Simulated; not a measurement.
## The substitutional impurity S_O in KLaPdO3 (C2/m) at charge −1

Wanted: the geometry of S_O at charge −1 in KLaPdO3 (C2/m), and the states that it brings. We take a cell of 24 host atoms with 1 O taken out and 1 S put in.

Calculated with an electronic-structure code; plane-wave PAW DFT, PBEsol; relaxation and single points of a defect supercell at fixed charge in a uniform background.

## (1) Set-up

The cell holds 24 atoms: 4 K, 4 La, 4 Pd, 11 O and 1 S. Its edges and angles: a = 7.905 Å, b = 6.948 Å, c = 7.438 Å, α = 104.9°, β = 90.0°, γ = 106.5°. It derives from KLaPdO3 (space group C2/m). Nearest the centre at fractional (0.424, 0.698, 0.714): S11 at 0.00 Å, Pd18 at 2.03 Å, La3 at 2.48 Å, La15 at 2.48 Å, K1 at 2.68 Å, O21 at 2.84 Å, O9 at 2.84 Å, K14 at 2.89 Å. The cell carries charge −1.

Coordinates:

```xyz
24
Lattice="0.0000 -7.9052 0.0000 -6.6615 1.9763 0.0014 1.9934 0.0000 -7.1662" Properties=species:S:1:pos:R:3 pbc="T T T"
K    -0.7647   -1.9763   -4.0540
K    -3.9034    0.0000   -3.1108
La   -2.8307    0.0000   -6.5633
La   -1.8374   -1.9763   -0.6015
Pd   -6.1233   -1.9763   -1.6207
Pd    1.4551    0.0000   -5.5441
O    -0.4964    0.0000   -6.1794
O    -4.1717   -1.9763   -0.9854
O     1.5085   -1.9763   -5.7749
O    -6.1766    0.0000   -1.3899
S    -3.2261   -1.9763   -5.1127
O    -1.4420    0.0000   -2.0521
K    -0.7647   -5.9289   -4.0540
K    -3.9034   -3.9526   -3.1108
La   -2.8307   -3.9526   -6.5633
La   -1.8374   -5.9289   -0.6015
Pd   -6.1233   -5.9289   -1.6207
Pd    1.4551   -3.9526   -5.5441
O    -0.4964   -3.9526   -6.1794
O    -4.1717   -5.9289   -0.9854
O     1.5085   -5.9289   -5.7749
O    -6.1766   -3.9526   -1.3899
O    -3.2261   -5.9289   -5.1127
O    -1.4420   -3.9526   -2.0521
```

Known beforehand: the electronic dielectric constant, principal values (4.29, 5.73, 7.29), and the static one, principal values (9.93, 15.30, 18.48), computed on the host (DFPT, PBEsol).

The cell's shortest repeat is 6.9 Å.

The total moment is held at 1 μB.

## (2) Geometry, PBEsol

Each atom starts 0.03 Å or so off its site in a random direction. Forces are taken at one point at (¼, ¼, ¼). The cell holds 1 electron more than the neutral one, with a uniform background that keeps it neutral on the whole. The electron count is odd, so at least one spin is unpaired; this run locks the moment at 1 μB.

qm1_M1.relax/input.yaml reads:

```yaml
crystal:
  lattice:
    - [0.0, -3.95262212, 0.0]
    - [-6.66151954, 1.97631106, 0.00137365]
    - [1.99340476, 0.0, -7.16617241]
  atoms:
    - { symbol: K, position: [0.64204804, 0.28409607, 0.56576589] }
    - { symbol: K, position: [0.35795196, 0.71590393, 0.43423411] }
    - { symbol: La, position: [0.34952246, 0.69904492, 0.91600602] }
    - { symbol: La, position: [0.65047754, 0.30095508, 0.08399398] }
    - { symbol: Pd, position: [0.99346532, 0.98693064, 0.22634772] }
    - { symbol: Pd, position: [0.00653468, 0.01306936, 0.77365228] }
    - { symbol: O, position: [0.16628608, 0.33257216, 0.86236421] }
    - { symbol: O, position: [0.83371392, 0.66742784, 0.13763579] }
    - { symbol: O, position: [0.50734944, 0.01469888, 0.80586023] }
    - { symbol: O, position: [0.49265056, 0.98530112, 0.19413977] }
    - { symbol: O, position: [0.84891046, 0.69782092, 0.71358924] }
    - { symbol: O, position: [0.15108954, 0.30217908, 0.28641076] }
  supercell: [2, 1, 1]
  defects: [{ substitution: { at: 10, symbol: S } }]
total_charge: -1
basis:
  ecutwfc: 420
  xc_grid: 2
hamiltonian:
  xc: pbesol
  pseudopotentials: { kind: paw, paw: { folder: soft_1 }, xc_functional: pbe }
kpoints:
  mp_grid: { grid: [1, 1, 1], shift: [0.25, 0.25, 0.25] }
magnetization:
  spin_polarized: true
  initial_magnetization: 1
  spin_locking: { lock_magnetization: hard }
scf:
  occupations: { method: fixed }
  max_iter: 100
output:
  forces: true
  charged_corrections:
    epsilon: [[5.72, 0.0, 0.12], [0.0, 7.29, 0.0], [0.12, 0.0, 4.3]]
    static_epsilon: [[15.25, 0.0, -0.51], [0.0, 18.48, 0.0], [-0.51, 0.0, 9.98]]
relax:
  f_tol: 0.02
  max_steps: 80
  random_displacement: { amplitude: 0.03, seed: 2828 }
checkpoint:
  write: "../qm1_M1.relax.run"
  compress: false
  write_wavefunctions: true
  write_every: 100000
```

Command:

```sh
> dft run input.yaml --threads 4 --pin off --max-ram 15073MiB --backend cpu --events-out ev --progress --plain --runs-dir out
```

Numbers of over 12 decimals in the logs are rounded to 6 here.

Log:

```text
[... repeated set-up lines and file paths are left out, and long positions are rounded to six places ...]
Engine: dft, aarch64-unknown-linux-gnu
Pseudopotentials: kind: paw
Pseudopotential: K, paw, valence charge 9, recommended cutoff 420 eV (normal), soft_1/K.paw
Pseudopotential: La, paw, valence charge 11, recommended cutoff 420 eV (normal), soft_1/La.paw
Pseudopotential: Pd, paw, valence charge 18, recommended cutoff 420 eV (normal), soft_1/Pd.paw
Pseudopotential: O, paw, valence charge 6, recommended cutoff 420 eV (normal), soft_1/O.paw
Pseudopotential: S, paw, valence charge 6, recommended cutoff 420 eV (normal), soft_1/S.paw
Functional definition: PBEsol
  exchange = pbesol_x
  correlation = pbesol_c
Crystal: 24 atoms, lattice volume = 377.356 Å³
Basis set: ecut = 420 eV, 7387 PW (Γ), exchange–correlation on 108×96×100 points (8 copies of the dense FFT grid, shifted against one another)
Bands: 137, of which v1, the nominal top of the filled ones, is band 113 counted from 1 (112 counted from 0)
Symmetry: 1 space group operations
k-points: 1
Non-local potential: K, projectors of the file, l = 0: 3, l = 1: 2, l = 2: 2
Non-local potential: La, projectors of the file, l = 0: 3, l = 1: 2, l = 2: 2, l = 3: 3
Non-local potential: Pd, projectors of the file, l = 0: 2, l = 1: 2, l = 2: 2, l = 3: 1
Non-local potential: O, projectors of the file, l = 0: 2, l = 1: 2, l = 2: 1
Non-local potential: S, projectors of the file, l = 0: 2, l = 1: 2, l = 2: 1
PAW form: soft (Blöchl's): semilocal exchange-correlation on the pseudo side does not see the compensation charge
PAW frozen core: K, regenerated for the run's functional, and the local potential with it (the file was generated under x = pbe(κ = 0.804, μ = 0.219515), c = pbe(β = 0.066725))
PAW frozen core: La, regenerated for the run's functional, and the local potential with it (the file was generated under x = pbe(κ = 0.804, μ = 0.219515), c = pbe(β = 0.066725))
PAW frozen core: Pd, regenerated for the run's functional, and the local potential with it (the file was generated under x = pbe(κ = 0.804, μ = 0.219515), c = pbe(β = 0.066725))
PAW frozen core: O, regenerated for the run's functional, and the local potential with it (the file was generated under x = pbe(κ = 0.804, μ = 0.219515), c = pbe(β = 0.066725))
PAW frozen core: S, regenerated for the run's functional, and the local potential with it (the file was generated under x = pbe(κ = 0.804, μ = 0.219515), c = pbe(β = 0.066725))
PAW one-centre angular grid: K, 110 points (default); XC on 64 Gauss nodes
PAW one-centre angular grid: La, 590 points (default); XC on 64 Gauss nodes
PAW one-centre angular grid: Pd, 590 points (default); XC on 64 Gauss nodes
PAW one-centre angular grid: O, 110 points (default); XC on 64 Gauss nodes
PAW one-centre angular grid: S, 110 points (default); XC on 64 Gauss nodes
Initial density: superposition of atomic densities (chi_scale 0.1, normalization cell, long waves kept (reshape's long-wave potential 0.31 eV rms))
Starting moments: Σ|m| = 1 μB on 24 of 24 sites
Initial wavefunctions: pseudopotential atomic-orbital guess
Functional: x = pbesol(κ = 0.804, μ = 0.123457), c = pbesol(β = 0.046)
SCF iter   1: F=—  HF=-65541.121442 eV  |F-HF|=—  |Δ(HF+E_count)|=         —  Δρ=3.73e-1 (↑3.73e-1 ↓3.66e-1)  dr2=4.32e3  dr2_m=2.77e-1  M=1.000 μB ∫|m|=1.020 μB  β_m=0.30  ethr=3.10e-3  ⟨swp⟩=5.0  Hψ=906  notcnv=0  defer=30
preconditioner: auto → Resta (q_TF=auto, 2.503 Å⁻¹)  ε∞=7.5  [insulator: Δε(μ)=0.049 eV  Ē_g=9.954 eV  n_scr=94 (ndim 8)  ℏωp=25.4 eV  f_vac=0.000  ε∞_Penn≈7.5]
spin=Collinear: Resta preconditioning applied to the charge; magnetization (m = ρ↑ − ρ↓) channel mixes plain (no charge-response kernel on spin).
SCF iter   2: F=—  HF=-65490.912416 eV  |F-HF|=—  |Δ(HF+E_count)|=    5.02e1  Δρ=1.19e-1 (↑1.19e-1 ↓1.19e-1)  dr2=2.89e2  dr2_m=6.95e-2  M=1.000 μB ∫|m|=1.015 μB  β_m=0.27  ethr=3.10e-3  ⟨swp⟩=11.0  Hψ=2527  notcnv=0  defer=45
SCF iter   3: F=—  HF=-65444.533486 eV  |F-HF|=—  |Δ(HF+E_count)|=    4.64e1  Δρ=7.87e-2 (↑7.87e-2 ↓7.57e-2)  dr2=1.11e2  dr2_m=1.28e-1  M=1.000 μB ∫|m|=1.024 μB  β_m=0.63  ethr=3.10e-3  ⟨swp⟩=5.5  Hψ=577  notcnv=0  defer=44
SCF iter   4: F=—  HF=-65410.845253 eV  |F-HF|=—  |Δ(HF+E_count)|=    3.37e1  Δρ=5.77e-2 (↑4.85e-2 ↓5.77e-2)  dr2=5.98e1  dr2_m=3.09e-1  M=1.000 μB ∫|m|=1.079 μB  β_m=0.60  ethr=3.10e-3  ⟨swp⟩=4.5  Hψ=734  notcnv=0  defer=45
SCF iter   5: F=—  HF=-65399.630264 eV  |F-HF|=—  |Δ(HF+E_count)|=    1.12e1  Δρ=2.44e-2 (↑2.38e-2 ↓2.44e-2)  dr2=1.24e1  dr2_m=6.07e-2  M=1.000 μB ∫|m|=1.116 μB  β_m=0.52  ethr=3.10e-3  ⟨swp⟩=4.5  Hψ=596  notcnv=0  defer=45
SCF iter   6: F=—  HF=-65398.067445 eV  |F-HF|=—  |Δ(HF+E_count)|=    1.56e0  Δρ=2.04e-2 (↑2.04e-2 ↓1.43e-2)  dr2=5.90e0  dr2_m=2.97e-1  M=1.000 μB ∫|m|=1.104 μB  β_m=0.51  ethr=3.10e-3  ⟨swp⟩=3.0  Hψ=348  notcnv=0  defer=45
SCF iter   7: F=—  HF=-65397.739327 eV  |F-HF|=—  |Δ(HF+E_count)|=   3.28e-1  Δρ=1.65e-2 (↑1.65e-2 ↓1.23e-2)  dr2=5.42e0  dr2_m=6.71e-2  M=1.000 μB ∫|m|=1.085 μB  β_m=0.48  ethr=2.62e-3  ⟨swp⟩=2.5  Hψ=243  notcnv=0  defer=45
SCF iter   8: F=—  HF=-65396.905521 eV  |F-HF|=—  |Δ(HF+E_count)|=   8.34e-1  Δρ=1.41e-2 (↑1.41e-2 ↓7.88e-3)  dr2=2.62e0  dr2_m=1.13e-1  M=1.000 μB ∫|m|=1.076 μB  β_m=0.49  ethr=2.41e-3  ⟨swp⟩=2.5  Hψ=294  notcnv=0  defer=43
SCF iter   9: F=—  HF=-65396.339919 eV  |F-HF|=—  |Δ(HF+E_count)|=   5.66e-1  Δρ=5.03e-3 (↑5.03e-3 ↓3.24e-3)  dr2=4.23e-1  dr2_m=1.20e-2  M=1.000 μB ∫|m|=1.050 μB  β_m=0.57  ethr=1.16e-3  ⟨swp⟩=3.0  Hψ=472  notcnv=0  defer=45
SCF iter  10: F=—  HF=-65396.236189 eV  |F-HF|=—  |Δ(HF+E_count)|=   1.04e-1  Δρ=3.70e-3 (↑3.70e-3 ↓9.39e-4)  dr2=1.17e-1  dr2_m=1.15e-2  M=1.000 μB ∫|m|=1.050 μB  β_m=0.64  ethr=1.88e-4  ⟨swp⟩=4.0  Hψ=477  notcnv=0  defer=45
SCF iter  11: F=—  HF=-65396.230763 eV  |F-HF|=—  |Δ(HF+E_count)|=   5.43e-3  Δρ=1.20e-3 (↑1.20e-3 ↓5.03e-4)  dr2=1.55e-2  dr2_m=1.07e-3  M=1.000 μB ∫|m|=1.050 μB  β_m=0.69  ethr=5.21e-5  ⟨swp⟩=3.5  Hψ=263  notcnv=0  defer=45
SCF iter  12: F=—  HF=-65396.229048 eV  |F-HF|=—  |Δ(HF+E_count)|=   1.71e-3  Δρ=3.74e-4 (↑3.74e-4 ↓2.31e-4)  dr2=1.78e-3  dr2_m=8.48e-5  M=1.000 μB ∫|m|=1.049 μB  β_m=0.67  ethr=6.90e-6  ⟨swp⟩=3.5  Hψ=345  notcnv=0  defer=45
SCF iter  13: F=—  HF=-65396.229151 eV  |F-HF|=—  |Δ(HF+E_count)|=   1.03e-4  Δρ=2.11e-4 (↑2.11e-4 ↓1.13e-4)  dr2=5.13e-4  dr2_m=2.67e-5  M=1.000 μB ∫|m|=1.050 μB  β_m=0.66  ethr=7.92e-7  ⟨swp⟩=2.5  Hψ=455  notcnv=0  defer=45
[...]
SCF iter   5: F=—  HF=-65398.555912 eV  |F-HF|=—  |Δ(HF+E_count)|=   1.09e-5  Δρ=4.84e-5 (↑4.84e-5 ↓3.24e-5)  dr2=1.89e-5  dr2_m=1.17e-6  M=1.000 μB ∫|m|=1.063 μB  β_m=0.54  ethr=1.10e-7  ⟨swp⟩=2.0  Hψ=281  notcnv=0  defer=36
SCF iter   6: F=—  HF=-65398.556235 eV  |F-HF|=—  |Δ(HF+E_count)|=   3.23e-4  Δρ=2.04e-5 (↑1.99e-5 ↓2.04e-5)  dr2=6.67e-6  dr2_m=4.36e-8  M=1.000 μB ∫|m|=1.063 μB  β_m=0.49  ethr=8.38e-9  ⟨swp⟩=2.0  Hψ=433  notcnv=0  defer=36
SCF iter   7: F=—  HF=-65398.556234 eV  |F-HF|=—  |Δ(HF+E_count)|=   7.71e-7  Δρ=7.02e-6 (↑7.02e-6 ↓5.99e-6)  dr2=7.11e-7  dr2_m=3.25e-8  M=1.000 μB ∫|m|=1.063 μB  β_m=0.57  ethr=2.96e-9  ⟨swp⟩=2.0  Hψ=366  notcnv=0  defer=36
SCF iter   8: F=—  HF=-65398.556234 eV  |F-HF|=—  |Δ(HF+E_count)|=   1.13e-7  Δρ=1.78e-5 (↑1.78e-5 ↓3.84e-6)  dr2=2.27e-6  dr2_m=2.78e-7  M=1.000 μB ∫|m|=1.063 μB  β_m=0.56  ethr=3.16e-10  ⟨swp⟩=2.0  Hψ=433  notcnv=0  defer=36  recentre
SCF iter   9: F=—  HF=-65398.556234 eV  |F-HF|=—  |Δ(HF+E_count)|=  5.02e-10  Δρ=9.54e-6 (↑9.54e-6 ↓2.46e-6)  dr2=7.11e-7  dr2_m=7.74e-8  M=1.000 μB ∫|m|=1.063 μB  β_m=0.47  ethr=3.16e-10  ⟨swp⟩=2.0  Hψ=328  notcnv=0  defer=36
SCF iter  10: F=—  HF=-65398.556234 eV  |F-HF|=—  |Δ(HF+E_count)|=   1.55e-8  Δρ=3.82e-6 (↑3.82e-6 ↓7.22e-7)  dr2=1.16e-7  dr2_m=1.28e-8  M=1.000 μB ∫|m|=1.063 μB  β_m=0.55  ethr=3.16e-10  ⟨swp⟩=1.5  Hψ=239  notcnv=0  defer=36
SCF iter  11: F=-65398.556234 eV  HF=-65398.556234 eV  |F-HF|=9.24e-10  |Δ(HF+E_count)|=   2.60e-9  Δρ=5.41e-7 (↑5.41e-7 ↓4.71e-7)  dr2=3.98e-9  dr2_m=1.40e-10  M=1.000 μB ∫|m|=1.063 μB  ethr=4.44e-11  ⟨swp⟩=3.0  Hψ=692  notcnv=0
SCF 15 converged in 11 iterations: F = -65398.556234 eV  dr2 = 3.98e-9
relax step  15: F+E_penalty+E_count = -65398.55623390 eV  Δ(F+E_penalty+E_count) = -4.586e-4 eV  max|allowed force component| = 1.338e-2 eV/Å  Δτ_max = 0.0081 Å  (11 SCF iters, accepted)
NSCF: frozen V_eff on 1 k-points
the band table was solved once a step of the walk had ended and its energy, with any forces and stress, was formed, with the checks that follow a solve (1346 applications of the Hamiltonian). They found nothing against the state; [...]
SCF converged after 11 iterations
Stability checked in part: among states of this total moment the steps that led to this state did not find it unstable. No probe was made; neither looks for a lower state of another moment (fixed_total_moment; see scf.lower_state_search)
Magnetization: 1.0000 μB (113.0000 up, 112.0000 down)
Absolute magnetization: 1.0625 μB (∫|ρ↑−ρ↓|, with the PAW one-centre terms)
Spin contamination: 0.0016 ħ² per cell (⟨S²⟩ above its minimum at these occupations)
Per-site moments (μB) at R_I (Å): [(2.7312738472228526e-5, 1.083523), (0.00110957, 1.068456), (0.00155096, 0.974873), [... 21 left out ...]
Free energy (F): -65398.556234 eV
Harris-Foulkes:  -65398.556234 eV  (|F-HF|=9.24e-10)
Internal energy: -65398.556234 eV  (E = F + TS)
E sigma→0 (E₀):  -65398.556234 eV
Fermi energy:    11.296268 (↑ 11.296268, ↓ 10.383046) eV
--- Per-component energies (eV) ---
  E_band       = -1384.575688
  E_kinetic    = 5546.706484
  E_local      = -20450.416581  (includes V_loc(G=0)·N_el)
  E_nonlocal   = 2522.157962
  E_hartree    = 8323.848059
  E_xc         = -2540.775300
  E_vxc        = -3043.999286  (∫ρ·V_xc dr)
  E_paw        = -41662.814688  (= ΣΔE_a)
  E_vpaw       = -2606.729822  (= ΣTr[D̂ρ^β])
  E_aug_tail   = 0.009294  (compensation charges beyond the density's cutoff)
  E_ewald      = -17140.039367
  E_core_change = 2.767903  (= ΣΔE_core)
  E_smearing   = -0.000000  (= −TS)
  E_closure    = -0.000000  (closes the sum)
  E_deformation_potential = -18.787799  (in the stress; not in F)
  Σ components = -65398.556234   (vs F -65398.556234, Δ=0.00e0)
--- Forces (eV/Å), atoms counted from 1 ---
  atom   1  K      0.00311893    -0.00064366     0.00465941
  atom   2  K     -0.00002970    -0.00048880     0.00510121
  atom   3  La     0.01051796     0.01227330    -0.00181545
  atom   4  La     0.00838360     0.00957744     0.00091442
  atom   5  Pd     0.00418383     0.01164654     0.00577262
  atom   6  Pd    -0.00345527     0.00976259     0.00331701
  atom   7  O      0.00375191    -0.00247177    -0.00089907
  atom   8  O      0.00888127    -0.00270675     0.00147774
  atom   9  O     -0.00586465    -0.00136206     0.00048776
  atom  10  O     -0.00216151     0.00910237     0.00690823
  atom  11  S     -0.00359558    -0.00380312     0.00209725
  atom  12  O      0.00401330     0.00038687    -0.00309575
  atom  13  K      0.00102237    -0.00025474    -0.00832740
  atom  14  K      0.00013528    -0.00074840    -0.00524907
  atom  15  La    -0.00226233    -0.01169328    -0.00049815
  atom  16  La    -0.00478281    -0.01337869     0.00464787
  atom  17  Pd     0.00244777    -0.00985681     0.00210636
  atom  18  Pd    -0.00729253    -0.00338162     0.00271307
  atom  19  O      0.00911941     0.00614072    -0.00781976
  atom  20  O     -0.00423690     0.00322096    -0.00393151
  atom  21  O      0.00671913    -0.00311006    -0.00183790
  atom  22  O     -0.01136245    -0.00677419    -0.00461262
  atom  23  O     -0.00623076    -0.00336833    -0.00026652
  atom  24  O     -0.01104936     0.00193131    -0.00187046
  max |Σ_I F_I| component: 2.91e-5 eV/Å
--- Charged-cell corrections in eV (Makov–Payne, q = -1.000 e, ε = [[15.250, 0.000, -0.510], [0.000, 18.480, 0.000], [-0.510, 0.000, 9.980]]) ---
  F (periodic)     = -65398.556234  (uncorrected; the corrections below are reported, never added to it)
  E_corr1          = +0.196807  (monopole, q²α_M/2ε̄L, of the cell on which ε is isotropic)
  F Makov-Payne    = -65398.359427  (F + E_corr1; no measured alignment; for a localised charge, not one spread in a band: unchecked)
  no potential alignment in this run, which stands beside a crystal: run the host's input off dft write-host-input, and read the two finished runs by dft place-levels (neither reads a slab, a wire or a sheet, whose cell leaves a vacuum)
--- Band table (eV) ---
  k-point 0 ↑: bands = ["-74.1999", "-74.1297", "-73.8789", "-73.7997", [... 129 left out ...] "14.6655", "14.6849", "14.7067", "14.7305"]
  k-point 0 ↓: bands = ["-74.1523", "-74.0823", "-73.6116", "-73.5925", [... 129 left out ...] "14.6693", "14.6890", "14.7115", "14.7355"]
--- Relaxed structure (15 steps of the walk, 14 accepted, 0 SCFs on fresh bases) ---
  F+E_penalty+E_count = -65398.55623390 eV   max|allowed force component| = 1.338e-2 eV/Å
  atoms:
    - { symbol: K, position: [0.304759, 0.237219, 0.562160] }
    - { symbol: K, position: [0.147484, 0.716113, 0.421084] }
    - { symbol: La, position: [0.167935, 0.702290, 0.932970] }
    - { symbol: La, position: [0.330675, 0.311104, 0.101672] }
    - { symbol: Pd, position: [0.498726, 0.991878, 0.208201] }
    - { symbol: Pd, position: [0.005749, 0.016296, 0.781667] }
    - { symbol: O, position: [0.078432, 0.335047, 0.868289] }
    - { symbol: O, position: [0.418074, 0.666981, 0.116276] }
    - { symbol: O, position: [0.256777, 0.023049, 0.827016] }
    - { symbol: O, position: [0.247880, 0.986876, 0.222713] }
    - { symbol: S, position: [0.415939, 0.669690, 0.647970] }
    - { symbol: O, position: [0.074912, 0.316848, 0.283218] }
    - { symbol: K, position: [0.818317, 0.285400, 0.567082] }
    - { symbol: K, position: [0.717098, 0.725636, 0.429062] }
    - { symbol: La, position: [0.684538, 0.701845, 0.931126] }
    - { symbol: La, position: [0.821961, 0.294192, 0.085108] }
    - { symbol: Pd, position: [0.998954, 0.995894, 0.209650] }
    - { symbol: Pd, position: [0.504362, 0.020711, 0.772568] }
    - { symbol: O, position: [0.588075, 0.342055, 0.878764] }
    - { symbol: O, position: [0.916441, 0.662378, 0.129332] }
    - { symbol: O, position: [0.753186, 0.008719, 0.805511] }
    - { symbol: O, position: [0.746103, 0.985265, 0.221209] }
    - { symbol: O, position: [0.929241, 0.698208, 0.717120] }
    - { symbol: O, position: [0.582569, 0.313311, 0.287997] }
```

The job ended after 1.7 min (4 threads of Arm Neoverse V1, shared host; peak memory 0.96 GiB; 6.3 min of CPU time).

Step by step:

| step | energy less that of the first step (eV) | largest force component (eV/Å) |
| --- | --- | --- |
| 1 | 0.0000 | 5.2969 |
| 2 | -1.8827 | 0.9896 |
| 3 | -2.1699 | 0.5622 |
| 4 | -2.2682 | 0.3310 |
| 5 | -2.3071 | 0.1173 |
| 6 | -2.3117 | 0.1069 |
| 7 | -2.3179 | 0.0571 |
| 8 | -2.3209 | 0.0413 |
| 9 | -2.3222 | 0.0392 |
| 10 | -2.3235 | 0.0451 |
| 11 | -2.3245 | 0.0353 |
| 12 | -2.3258 | 0.0397 |
| 13 | -2.3267 | 0.0254 |
| 14 | -2.3264 | 0.0420 |
| 15 | -2.3271 | 0.0134 |

Relaxation step 14 was tried and not accepted.

The atoms that moved most (Å, from the sites as typed, ahead of the random displacement, the mean shift of all atoms taken out):

| atom | dx | dy | dz | length |
| --- | --- | --- | --- | --- |
| S11 | 0.058 | 0.014 | 0.473 | 0.476 |
| K1 | 0.306 | 0.038 | 0.028 | 0.310 |
| K14 | -0.074 | -0.280 | 0.039 | 0.292 |
| K2 | -0.026 | 0.251 | 0.097 | 0.271 |
| O10 | 0.048 | -0.007 | -0.202 | 0.208 |
| O22 | 0.056 | 0.004 | -0.192 | 0.200 |
| O8 | -0.038 | -0.008 | 0.155 | 0.160 |
| Pd17 | -0.092 | 0.002 | 0.122 | 0.153 |

The relaxed structure:

```xyz
24
Lattice="0.0000 -7.9052 0.0000 -6.6615 1.9763 0.0014 1.9934 0.0000 -7.1662" Properties=species:S:1:pos:R:3 pbc="T T T"
K    -0.4596   -1.9404   -4.0282
K    -3.9310    0.2494   -3.0166
La   -2.8185    0.0604   -6.6849
La   -1.8698   -1.9992   -0.7282
Pd   -6.1924   -1.9823   -1.4906
Pd    1.4496   -0.0132   -5.6015
O    -0.5011    0.0421   -6.2218
O    -4.2113   -1.9868   -0.8323
O     1.4950   -1.9843   -5.9265
O    -6.1301   -0.0092   -1.5946
S    -3.1695   -1.9646   -4.6425
O    -1.5461    0.0340   -2.0292
K    -0.7708   -5.9050   -4.0634
K    -3.9785   -4.2348   -3.0737
La   -2.8192   -4.0244   -6.6716
La   -1.7901   -5.9164   -0.6095
Pd   -6.2163   -5.9288   -1.5010
Pd    1.4021   -3.9462   -5.5363
O    -0.5269   -3.9729   -6.2969
O    -4.1546   -5.9356   -0.9259
O     1.5476   -5.9369   -5.7724
O    -6.1224   -3.9509   -1.5839
O    -3.2216   -5.9660   -5.1380
O    -1.5130   -3.9861   -2.0634
```

The largest force component ends at 0.0134 eV/Å, within the tolerance of 0.02 eV/Å. The energy fell by 2.33 eV, counted from the randomly displaced start.

Neighbours of S11 at the end:

| atom | distance (Å) |
| --- | --- |
| Pd18 | 2.273 |
| K1 | 2.779 |
| K2 | 2.850 |
| K14 | 2.876 |
| La3 | 2.897 |
| La15 | 2.912 |
| O21 | 3.006 |
| O9 | 3.076 |

(Continued in part 2 of 2.)

[Logs are printed without paths, hosts, clocks, repeated set-up lines and the standing remarks that a program may print on its own settings, such as how far it seeks lower states.]

[Hosts, paths, dates, database ids (printed as entryN), source tags and the programs' standing remarks are cut or masked in the printed files.]

[A defect's name tells the site on which it was built; relaxed atoms can leave that site.]

[For some hosts the program warned that the k-mesh of the response run may be too coarse for force constants and the static dielectric constant; such warnings are not shown here.]
